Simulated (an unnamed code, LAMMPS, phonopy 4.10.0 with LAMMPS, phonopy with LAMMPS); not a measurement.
# WS2 (Tungstenite): what fitted potentials make of the phonons, part 3 of 4

Wanted: phonons and thermal properties of WS2 (Tungstenite) from fitted potentials, beside DFT.

unnamed code; DFT LDA, scalar-relativistic, plane waves, PAW (first level; the others are named where they enter).

So far, highest frequency (cm⁻¹): step 5 (reference phonons by linear response, LDA) 441; step 8 (force constants by phonopy, LAMMPS modified Stillinger-Weber (dichalcogenides) …) 486.

The database entry behind the starting cell differs from later determinations by our own check (an axis about 1.4 % long against later determinations), so it need not match the best structure at ambient conditions.

**9. Side by side: unnamed-code LDA and LAMMPS modified Stillinger-Weber (dichalcogenides) (own cell)**

Modes are matched by rank at each shared wavevector, so modes of unlike symmetry can be paired where their order differs.

Numbers from this step:

```yaml
root_mean_square_difference: 25.3 cm⁻¹
largest_difference: 51.63 cm⁻¹
root_mean_square_difference_on_the_path: 23.9 cm⁻¹
largest_difference_on_the_path: 51.6 cm⁻¹
```

The 12 of 69 modes that differ most. Frequencies side by side:

| q (reciprocal lattice) | mode | unnamed-code LDA (cm⁻¹) | LAMMPS modified Stillinger-Weber (dichalcogenides) (own cell) (cm⁻¹) |
| --- | --- | --- | --- |
| 0 0 0 | 6 | 43.56 | 0 |
| 0 0 0 | 15 | 418.9 | 461.6 |
| 0 0 0 | 16 | 422.8 | 461.6 |
| 0 0 0 | 17 | 437.8 | 486.3 |
| 0 0 0 | 18 | 441.4 | 486.3 |
| 0 0.25 0 | 15 | 398.7 | 450.3 |
| 0 0.25 0 | 16 | 401 | 450.3 |
| 0 0.25 0 | 17 | 412.4 | 452.8 |
| 0 0.25 0 | 18 | 416.4 | 452.8 |
| 0 -0.5 0 | 7 | 322.3 | 286.7 |
| 0 -0.5 0 | 8 | 325.1 | 286.7 |
| 0.25 0.25 0 | 8 | 339.3 | 303.8 |

Lines: unnamed-code LDA. The phonon branches at the labelled points (cm⁻¹):

| point | branch 1 | branch 2 | branch 3 | branch 4 | branch 15 | branch 16 | branch 17 | branch 18 |
| --- | --- | --- | --- | --- | --- | --- | --- | --- |
| Γ | 0 | 0 | 0 | 28 | 419 | 423 | 438 | 441 |
| halfway | 81 | 84 | 98 | 101 | 399 | 401 | 412 | 416 |
| M | 131 | 134 | 141 | 147 | 373 | 375 | 410 | 410 |
| halfway | 144 | 147 | 147 | 148 | 370 | 371 | 404 | 405 |
| K | 148 | 148 | 151 | 151 | 362 | 365 | 399 | 399 |
| halfway | 94 | 98 | 119 | 122 | 389 | 391 | 410 | 414 |
| Γ | 0 | 0 | 0 | 28 | 419 | 423 | 438 | 441 |
| halfway | 11 | 11 | 17 | 26 | 419 | 422 | 438 | 441 |
| A | 20 | 20 | 20 | 20 | 421 | 421 | 440 | 440 |
| halfway | 82 | 82 | 100 | 100 | 400 | 400 | 415 | 415 |
| L | 132 | 132 | 144 | 144 | 374 | 374 | 410 | 410 |
| halfway | 146 | 146 | 148 | 148 | 370 | 370 | 404 | 404 |
| H | 147 | 147 | 152 | 152 | 364 | 364 | 399 | 399 |
| halfway | 96 | 96 | 121 | 121 | 390 | 390 | 412 | 412 |
| A | 20 | 20 | 20 | 20 | 421 | 421 | 440 | 440 |
| L | 132 | 132 | 144 | 144 | 374 | 374 | 410 | 410 |
| halfway | 131 | 133 | 142 | 146 | 374 | 375 | 410 | 410 |
| M | 131 | 134 | 141 | 147 | 373 | 375 | 410 | 410 |
| H | 147 | 147 | 152 | 152 | 364 | 364 | 399 | 399 |
| halfway | 147 | 147 | 151 | 151 | 362 | 364 | 399 | 399 |
| K | 148 | 148 | 151 | 151 | 362 | 365 | 399 | 399 |

The same for LAMMPS modified Stillinger-Weber (dichalcogenides) (own cell):

| point | branch 1 | branch 2 | branch 3 | branch 4 | branch 15 | branch 16 | branch 17 | branch 18 |
| --- | --- | --- | --- | --- | --- | --- | --- | --- |
| Γ | 0 | 0 | 0 | 0 | 462 | 462 | 486 | 486 |
| M | 133 | 133 | 175 | 175 | 406 | 406 | 435 | 435 |
| K | 172 | 172 | 175 | 175 | 379 | 379 | 430 | 430 |
| Γ | 0 | 0 | 0 | 0 | 462 | 462 | 486 | 486 |
| A | 0 | 0 | 0 | 0 | 462 | 462 | 486 | 486 |
| L | 133 | 133 | 175 | 175 | 406 | 406 | 435 | 435 |
| H | 172 | 172 | 175 | 175 | 379 | 379 | 430 | 430 |
| A | 0 | 0 | 0 | 0 | 462 | 462 | 486 | 486 |
| L | 133 | 133 | 175 | 175 | 406 | 406 | 435 | 435 |
| M | 133 | 133 | 175 | 175 | 406 | 406 | 435 | 435 |
| H | 172 | 172 | 175 | 175 | 379 | 379 | 430 | 430 |
| K | 172 | 172 | 175 | 175 | 379 | 379 | 430 | 430 |

Differences on the mesh leave out the acoustic modes at Γ and count each listed wavevector once.

The largest difference on the solved modes is 51.6 cm⁻¹, 12 % of the first level's highest frequency, between 399 and 450 cm⁻¹ as paired by rank.

**10. Thermal expansion, LAMMPS modified Stillinger-Weber (dichalcogenides) (own cell)**

Phonon frequencies change with the volume, most of them softening as the cell grows, which shifts the minimum of the free energy with temperature; eight volumes from 97 to 107.5 % of the relaxed one are tried.

File qha.py:

```python
import os
import numpy as np
from ase.io import read, write
from ase.calculators.lammpslib import LAMMPSlib
import json
from ase import Atoms
from ase.constraints import FixSymmetry
from ase.filters import FrechetCellFilter
from ase.optimize import BFGS
from phonopy import Phonopy, PhonopyQHA
from phonopy.structure.atoms import PhonopyAtoms

def calculator(label):
    return LAMMPSlib(lmpcmds=['pair_style sw/mod maxdelcs 0.25 0.35', 'pair_coeff * * tmd.sw.mod W S'],
                     atom_types={'W': 1, 'S': 2}, lammps_header=['units metal', 'atom_style atomic', 'atom_modify map array sort 0 0'], log_file=label + '.lammps', keep_alive=True)

def forces_on(cells, stem):
    out = []
    for i, c in enumerate(cells):
        if c is None:
            out.append(np.zeros((natoms, 3)))
            continue
        atoms = Atoms(c.symbols, cell=c.cell, scaled_positions=c.scaled_positions, pbc=True)
        atoms.calc = calculator(stem)
        f = atoms.get_forces()
        out.append(f - f.mean(axis=0))
    return np.array(out)

S = [4, 4, 1]
start = read('POSCAR')
n, natoms = len(start), len(start) * 16
temperatures = np.arange(0, 1011, 10.0)
volumes, energies, F, entropy, cv, top = [], [], [], [], [], []
for x in [0.97, 0.985, 1.0, 1.015, 1.03, 1.045, 1.06, 1.075]:
    atoms = start.repeat(S)
    atoms.set_cell(atoms.cell * x ** (1 / 3), scale_atoms=True)
    atoms.calc = calculator('static')
    atoms.set_constraint(FixSymmetry(atoms, symprec=1e-3))
    BFGS(FrechetCellFilter(atoms, constant_volume=True), logfile=None).run(fmax=0.002, steps=60)
    energy = atoms.get_potential_energy()
    cell = atoms.cell[:] / np.array(S)[:, None]
    unit = PhonopyAtoms(symbols=start.get_chemical_symbols(), cell=cell, positions=atoms.positions[:n])
    ph = Phonopy(unit, supercell_matrix=S, primitive_matrix='P', symprec=1e-4)
    ph.generate_displacements(distance=0.02)
    ph.forces = forces_on(ph.supercells_with_displacements, 'disp')
    ph.produce_force_constants()
    ph.symmetrize_force_constants()
    ph.run_mesh([14, 14, 14])
    low, high = ph.mesh.frequencies.min(), ph.mesh.frequencies.max()
    print(f'V/V0 {x:.3f}  E {energy / 16:.6f} eV  lowest {low:.3f} THz  highest {high:.3f} THz', flush=True)
    if low < -0.05:
        continue
    ph.run_thermal_properties(temperatures=temperatures)
    d = ph.get_thermal_properties_dict()
    volumes.append(atoms.get_volume() / 16)
    energies.append(energy / 16)
    F.append(d['free_energy'])
    entropy.append(d['entropy'])
    cv.append(d['heat_capacity'])
    top.append(high)
if len(volumes) < 5:
    raise RuntimeError('too few stable volumes for a fit')
qha = PhonopyQHA(volumes=volumes, electronic_energies=energies, temperatures=temperatures, free_energy=np.array(F).T,
                 cv=np.array(cv).T, entropy=np.array(entropy).T, eos='vinet', t_max=1000)
print('static bulk modulus', round(qha.bulk_modulus * 160.2177, 2), 'GPa')
rows = list(zip(temperatures, qha.volume_temperature, qha.thermal_expansion, qha.bulk_modulus_temperature, qha.heat_capacity_P_numerical, qha.gruneisen_temperature))
for t, v, a, b, cp, g in rows[::10]:
    print(f'T {t:5.0f} K  V {v:9.4f} A^3  alpha_V {a * 1e6:8.3f} 1e-6/K  B {b:8.2f} GPa  Cp {cp:8.3f} J/K/mol  gamma {g:7.3f}')
json.dump(dict(rows=np.array(rows).tolist(), volumes=volumes, energies=energies, top=top, b0=qha.bulk_modulus * 160.2177), open('qha.json', 'w'))
```

File POSCAR:

```
W  S 
 1.0000000000000000
     3.1282075711835535    0.0000000000000000    0.0000000000000000
    -1.5641037855917772    2.7091072249557744    0.0000000000000000
     0.0000000000000000    0.0000000000000000   12.1649783000000031
 W   S  
   2   4
Direct
  0.3333333333333333  0.6666666666666666  0.2500000000000000
  0.6666666666666666  0.3333333333333333  0.7500000000000001
  0.3333333333333333  0.6666666666666666  0.6214131000000002
  0.6666666666666666  0.3333333333333333  0.1214131000000000
  0.3333333333333333  0.6666666666666666  0.8785869000000001
  0.6666666666666666  0.3333333333333333  0.3785869000000000
```

Launch:

```bash
$ python qha.py
```

Log:

```text
V/V0 0.970  E -11.417577 eV  lowest 0.066 THz  highest 14.556 THz
V/V0 0.985  E -11.417577 eV  lowest 0.066 THz  highest 14.556 THz
V/V0 1.000  E -11.417577 eV  lowest 0.067 THz  highest 14.555 THz
V/V0 1.015  E -11.417577 eV  lowest 0.066 THz  highest 14.556 THz
V/V0 1.030  E -11.417577 eV  lowest 0.067 THz  highest 14.554 THz
V/V0 1.045  E -11.417577 eV  lowest 0.067 THz  highest 14.554 THz
V/V0 1.060  E -11.417577 eV  lowest 0.066 THz  highest 14.555 THz
V/V0 1.075  E -11.417577 eV  lowest 0.066 THz  highest 14.556 THz
static bulk modulus -0.0 GPa
T     0 K  V  107.4234 A^3  alpha_V    0.000 1e-6/K  B     0.00 GPa  Cp    0.000 J/K/mol  gamma   0.000
T   100 K  V  107.4758 A^3  alpha_V   70.706 1e-6/K  B     0.00 GPa  Cp   52.604 J/K/mol  gamma   0.000
T   200 K  V  106.3783 A^3  alpha_V  285.359 1e-6/K  B     0.00 GPa  Cp  104.202 J/K/mol  gamma   0.000
T   300 K  V   99.6648 A^3  alpha_V -792.174 1e-6/K  B     0.00 GPa  Cp  125.505 J/K/mol  gamma  -0.000
T   400 K  V  100.2418 A^3  alpha_V  308.749 1e-6/K  B     0.00 GPa  Cp  136.769 J/K/mol  gamma   0.000
T   500 K  V  101.1876 A^3  alpha_V -679.263 1e-6/K  B     0.07 GPa  Cp  135.951 J/K/mol  gamma  -0.020
T   600 K  V  102.7560 A^3  alpha_V 7261.638 1e-6/K  B     0.00 GPa  Cp  138.196 J/K/mol  gamma   0.000
T   700 K  V   98.5038 A^3  alpha_V -200.486 1e-6/K  B     0.00 GPa  Cp  145.261 J/K/mol  gamma  -0.000
T   800 K  V   98.8124 A^3  alpha_V 4605.781 1e-6/K  B     0.01 GPa  Cp  140.351 J/K/mol  gamma   0.013
T   900 K  V  105.5694 A^3  alpha_V -2856.239 1e-6/K  B    -0.00 GPa  Cp  124.978 J/K/mol  gamma   0.002
T  1000 K  V  116.8986 A^3  alpha_V -7239.516 1e-6/K  B    -0.02 GPa  Cp  179.082 J/K/mol  gamma   0.054
```

Volumes computed:

| volume (Å³/atom) | static energy less the lowest (meV/atom) | highest mode on the 14³ mesh (cm⁻¹) |
| --- | --- | --- |
| 16.67 | 0 | 485.5 |
| 16.92 | 0 | 485.5 |
| 17.18 | 0 | 485.5 |
| 17.44 | 0 | 485.5 |
| 17.7 | 0 | 485.5 |
| 17.96 | 0 | 485.5 |
| 18.21 | 0 | 485.5 |
| 18.47 | 0 | 485.5 |

The energy doesn't change with volume: this model has no binding along one direction, so there is no minimum to follow and no expansion is taken.

**11. Relaxing the atoms, LAMMPS modified Stillinger-Weber (dichalcogenides)**

The cell is kept, and the atoms are brought to rest at this level, so that the force constants belong to its own geometry. 

File relax.py:

```python
import os
import numpy as np
from ase.io import read, write
from ase.calculators.lammpslib import LAMMPSlib
from ase.constraints import FixSymmetry
from ase.optimize import BFGS

def calculator(label):
    return LAMMPSlib(lmpcmds=['pair_style sw/mod maxdelcs 0.25 0.35', 'pair_coeff * * tmd.sw.mod W S'],
                     atom_types={'W': 1, 'S': 2}, lammps_header=['units metal', 'atom_style atomic', 'atom_modify map array sort 0 0'], log_file=label + '.lammps', keep_alive=True)

atoms = read('POSCAR')
atoms.set_constraint(FixSymmetry(atoms, symprec=1e-3))
atoms.calc = calculator('relax')
opt = BFGS(atoms, trajectory='relax.traj')
if not opt.run(fmax=0.002, steps=80):
    raise RuntimeError('relaxation not converged')
print('cell', atoms.cell.cellpar().round(4), 'volume per atom', round(atoms.get_volume() / len(atoms), 4))
```

File POSCAR:

```
W  S 
 1.0000000000000000
     3.1267922651885169    0.0000000000000000    0.0000000000000000
    -1.5633961325942585    2.7078815340099451    0.0000000000000000
     0.0000000000000000    0.0000000000000000   12.1613379138000006
 W   S  
   2   4
Direct
  0.3333333333333333  0.6666666666666665  0.2500000000000000
  0.6666666666666665  0.3333333333333333  0.7500000000000001
  0.3333333333333333  0.6666666666666665  0.6215548413000000
  0.6666666666666665  0.3333333333333333  0.1215548413000000
  0.3333333333333333  0.6666666666666665  0.8784451586999998
  0.6666666666666665  0.3333333333333333  0.3784451587000001
```

Launch:

```bash
$ python relax.py
```

Log:

```text
[clock times left out]
Step          Energy          fmax
BFGS:    0      -11.417299        0.055531
BFGS:    1      -11.417444        0.035462
BFGS:    2      -11.417544        0.000152
cell [  3.1268   3.1268  12.1613  90.      90.     120.    ] volume per atom 17.1616
```

Hardly anything moved in the relaxation; the energy changed by under 0.2 meV an atom.

Worked out from the results:

* volume per atom: 17.16 Å³

The free energy falls by 0.0 meV an atom, and the optimiser's largest gradient ends at 1.5e-4 eV/Å.

**12. Forces on displaced supercells, LAMMPS modified Stillinger-Weber (dichalcogenides)**

File forces.py:

```python
import os
import numpy as np
from ase.io import read, write
from ase.calculators.lammpslib import LAMMPSlib
from glob import glob

def calculator(label):
    return LAMMPSlib(lmpcmds=['pair_style sw/mod maxdelcs 0.25 0.35', 'pair_coeff * * tmd.sw.mod W S'],
                     atom_types={'W': 1, 'S': 2}, lammps_header=['units metal', 'atom_style atomic', 'atom_modify map array sort 0 0'], log_file=label + '.lammps', keep_alive=True)

forces = []
for name in sorted(glob('POSCAR-*')):
    atoms = read(name, format='vasp')
    atoms.calc = calculator(name.replace('POSCAR', 'disp'))
    forces.append(atoms.get_forces())
    print(name, 'energy', round(atoms.get_potential_energy(), 6), 'eV  largest force', round(float(abs(forces[-1]).max()), 5), 'eV/A', flush=True)
np.save('forces.npy', np.array(forces))
```

File POSCAR:

```
W  S 
 1.0000000000000000
     3.1267922629586082    0.0000000000000000    0.0000000000000000
    -1.5633961064793047    2.7078815465125441    0.0000000000000000
     0.0000000000000000    0.0000000000000000   12.1613378999999977
 W   S  
   2   4
Direct
  0.3333333333333333  0.6666666666666666  0.2500000000000000
  0.6666666666666665  0.3333333333333333  0.7499999999999999
  0.3333333333333333  0.6666666666666666  0.6213743000000000
  0.6666666666666665  0.3333333333333333  0.1213743000000000
  0.3333333333333333  0.6666666666666666  0.8786256999999998
  0.6666666666666665  0.3333333333333333  0.3786257000000000
```

File displace.py:

```python
import phonopy
from phonopy.interface.calculator import read_crystal_structure, write_supercells_with_displacements

cell, info = read_crystal_structure('POSCAR', interface_mode='vasp')
ph = phonopy.Phonopy(cell, supercell_matrix=[4, 4, 1], primitive_matrix='P')
ph.generate_displacements(distance=0.02)
write_supercells_with_displacements('vasp', ph.supercell, ph.supercells_with_displacements)
ph.save('phonopy_disp.yaml')
print(len(ph.supercells_with_displacements), 'displaced supercells of', len(ph.supercell), 'atoms')
```

Launch:

```bash
$ python displace.py
$ python forces.py
```

Log:

```text
POSCAR-001 energy -182.674573 eV  largest force 0.51431 eV/A
POSCAR-002 energy -182.677474 eV  largest force 0.29038 eV/A
POSCAR-003 energy -182.677548 eV  largest force 0.27827 eV/A
```

The largest force components lie between 0.28 and 0.51 eV/Å.

**13. Force constants by phonopy, LAMMPS modified Stillinger-Weber (dichalcogenides)**

File phonons.py:

```python
import numpy as np
import phonopy

ph = phonopy.load('phonopy_disp.yaml', produce_fc=False, is_nac=False)
f = np.load('forces.npy')
ph.forces = f - f.mean(axis=1, keepdims=True)
ph.produce_force_constants()
ph.symmetrize_force_constants()
ph.run_mesh([4, 4, 1], is_gamma_center=True)
for q, w, x in zip(ph.mesh.qpoints, ph.mesh.weights, ph.mesh.frequencies):
    print('q', np.round(q, 4), 'weight', w, 'THz', np.round(x, 3))
ph.run_mesh([15, 15, 15], is_gamma_center=True)
ph.run_thermal_properties(temperatures=[100, 300], cutoff_frequency=0.05)
for t, F, S, C in zip(*ph.thermal_properties.thermal_properties):
    print(f'T {t:.0f} K  F {F:.3f} kJ/mol  S {S:.3f} J/K/mol  Cv {C:.3f} J/K/mol')
```

Launch:

```bash
$ python phonons.py
```

Log:

```text
q [0. 0. 0.] weight 1 THz [-0.0000e+00 -0.0000e+00 -0.0000e+00  0.0000e+00  0.0000e+00  1.0000e-03
  8.3020e+00  8.3020e+00  8.3020e+00  8.3020e+00  1.0501e+01  1.0501e+01
  1.0501e+01  1.0501e+01  1.3837e+01  1.3837e+01  1.4580e+01  1.4580e+01]
q [0.25 0.   0.  ] weight 6 THz [ 2.514  2.514  2.746  2.746  4.289  4.289  8.451  8.451  9.602  9.602
 10.296 10.296 10.357 10.357 13.501 13.501 13.576 13.576]
q [-0.5  0.   0. ] weight 3 THz [ 3.984  3.984  5.245  5.245  5.95   5.95   8.598  8.598 10.047 10.047
 10.201 10.201 10.619 10.619 12.187 12.187 13.039 13.039]
q [0.25 0.25 0.  ] weight 6 THz [ 4.685  4.685  4.732  4.732  5.471  5.471  9.112  9.112  9.741  9.741
 10.281 10.281 10.803 10.803 11.972 11.972 13.08  13.08 ]
T 100 K  F 29.660 kJ/mol  S 33.084 J/K/mol  Cv 52.396 J/K/mol
T 300 K  F 12.449 kJ/mol  S 134.322 J/K/mol  Cv 125.580 J/K/mol
```

Worked out from the results:

```yaml
logarithmic_mean_frequency: 250.7 cm⁻¹
lowest_frequency_on_the_path: -0.01212 cm⁻¹
lowest_optical_zone_centre_mode: -0.01 cm⁻¹
lowest_mode_on_the_q_mesh_acoustic_ones_at_the_zone_centre_apart: -0.01 cm⁻¹
zero_point_energy_per_atom: 53.36 meV
vibrational_entropy_at_300_k: 22.55 J/(mol atoms K)
```

No LO-TO term; unit eigenvectors of the mass-weighted matrix. Modes at Γ, with each element's share of the kinetic energy:

| mode | frequency (cm⁻¹) | W % | S % |
| --- | --- | --- | --- |
| 1 | 0.0 | 74 | 26 |
| 2 | 0.0 | 74 | 26 |
| 3 | 0.0 | 74 | 26 |
| 4 | 0.0 | 74 | 26 |
| 5 | 0.0 | 74 | 26 |
| 6 | 0.0 | 74 | 26 |
| 7 | 276.9 | 0 | 100 |
| 8 | 276.9 | 0 | 100 |
| 9 | 276.9 | 0 | 100 |
| 10 | 276.9 | 0 | 100 |
| 11 | 350.3 | 26 | 74 |
| 12 | 350.3 | 26 | 74 |
| 13 | 350.3 | 26 | 74 |
| 14 | 350.3 | 26 | 74 |
| 15 | 461.6 | 0 | 100 |
| 16 | 461.6 | 0 | 100 |
| 17 | 486.3 | 26 | 74 |
| 18 | 486.3 | 26 | 74 |

Frequencies (cm⁻¹) at each irreducible wavevector; negative means imaginary. Frequencies by wavevector:

| q (fractions) | star | mode 1 | mode 2 | mode 3 | mode 4 | mode 16 | mode 17 | mode 18 |
| --- | --- | --- | --- | --- | --- | --- | --- | --- |
| 0 0 0 | 1 | -0.01 | 0 | 0 | 0 | 461.6 | 486.3 | 486.3 |
| 0.25 0 0 | 6 | 83.84 | 83.84 | 91.6 | 91.6 | 450.3 | 452.9 | 452.9 |
| -0.5 0 0 | 3 | 132.9 | 132.9 | 174.9 | 174.9 | 406.5 | 434.9 | 434.9 |
| 0.25 0.25 0 | 6 | 156.3 | 156.3 | 157.8 | 157.8 | 399.4 | 436.3 | 436.3 |

Phonopy, no LO-TO term. Phonon branches along the path, in cm⁻¹:

| point | branch 1 | branch 2 | branch 3 | branch 4 | branch 15 | branch 16 | branch 17 | branch 18 |
| --- | --- | --- | --- | --- | --- | --- | --- | --- |
| Γ | 0 | 0 | 0 | 0 | 462 | 462 | 486 | 486 |
| halfway | 84 | 84 | 92 | 92 | 450 | 450 | 453 | 453 |
| M | 133 | 133 | 175 | 175 | 406 | 406 | 435 | 435 |
| halfway | 154 | 154 | 171 | 171 | 395 | 395 | 433 | 433 |
| K | 172 | 172 | 176 | 176 | 379 | 379 | 430 | 430 |
| halfway | 101 | 101 | 113 | 113 | 440 | 440 | 450 | 450 |
| Γ | 0 | 0 | 0 | 0 | 462 | 462 | 486 | 486 |
| halfway | 0 | 0 | 0 | 0 | 462 | 462 | 486 | 486 |
| A | 0 | 0 | 0 | 0 | 462 | 462 | 486 | 486 |
| halfway | 84 | 84 | 92 | 92 | 450 | 450 | 453 | 453 |
| L | 133 | 133 | 175 | 175 | 406 | 406 | 435 | 435 |
| halfway | 154 | 154 | 171 | 171 | 395 | 395 | 433 | 433 |
| H | 172 | 172 | 176 | 176 | 379 | 379 | 430 | 430 |
| halfway | 101 | 101 | 113 | 113 | 440 | 440 | 450 | 450 |
| A | 0 | 0 | 0 | 0 | 462 | 462 | 486 | 486 |
| jump to L | 133 | 133 | 175 | 175 | 406 | 406 | 435 | 435 |
| halfway | 133 | 133 | 175 | 175 | 406 | 406 | 435 | 435 |
| M | 133 | 133 | 175 | 175 | 406 | 406 | 435 | 435 |
| jump to H | 172 | 172 | 176 | 176 | 379 | 379 | 430 | 430 |
| halfway | 172 | 172 | 176 | 176 | 379 | 379 | 430 | 430 |
| K | 172 | 172 | 176 | 176 | 379 | 379 | 430 | 430 |

The phonon density of states has structure finer than the step of the table below, so its rows give means over 20 cm⁻¹, whole bins alone (the curve runs from -10 to 511 cm⁻¹). Peaks (cm⁻¹: height): S 284.9: 0.0977, 340.5: 0.181, 435.6: 0.0940; W 137.4: 0.0455, 170.2: 0.0657, 189.8: 0.0575, 347.1: 0.0278.

Phonopy on the run's constants, 21x21x5 mesh, Gaussian sigma 3.7 cm-1. Phonon density of states against wavenumber; means over each step; values in 1/cm⁻¹/cell:

| wavenumber (cm⁻¹) | S | W |
| --- | --- | --- |
| 0 | 6.8e-4 | 0.00191 |
| 20 | 0.00197 | 0.00529 |
| 40 | 0.00284 | 0.00761 |
| 60 | 0.00391 | 0.0108 |
| 80 | 0.00481 | 0.0141 |
| 100 | 0.00589 | 0.0189 |
| 120 | 0.00781 | 0.0293 |
| 140 | 0.00895 | 0.0396 |
| 160 | 0.0105 | 0.0494 |
| 180 | 0.00562 | 0.0457 |
| 200 | 0.00107 | 0.0235 |
| 220 | 0 | 4.9e-6 |
| 240 | 0 | 0 |
| 260 | 3.8e-4 | 0 |
| 280 | 0.0595 | 3.3e-4 |
| 300 | 0.0434 | 0.00206 |
| 320 | 0.0528 | 0.00538 |
| 340 | 0.146 | 0.0220 |
| 360 | 0.0606 | 0.00619 |
| 380 | 0.00978 | 4.9e-4 |
| 400 | 0.0259 | 0.00331 |
| 420 | 0.0268 | 0.00389 |
| 440 | 0.0744 | 0.00458 |
| 460 | 0.0393 | 0.00342 |
| 480 | 0.00718 | 0.00235 |
| 500 | 2.0e-4 | 6.8e-5 |

[end of part 3 of 4]

[Host names and launcher messages were left out of these logs when they were recorded.]

[Logs are printed without paths, hosts, clocks, repeated set-up lines and the standing remarks that a program may print on its own settings, such as how far it seeks lower states.]

[Hosts, paths, dates, database ids (printed as entryN), source tags and the programs' standing remarks are cut or masked in the printed files.]
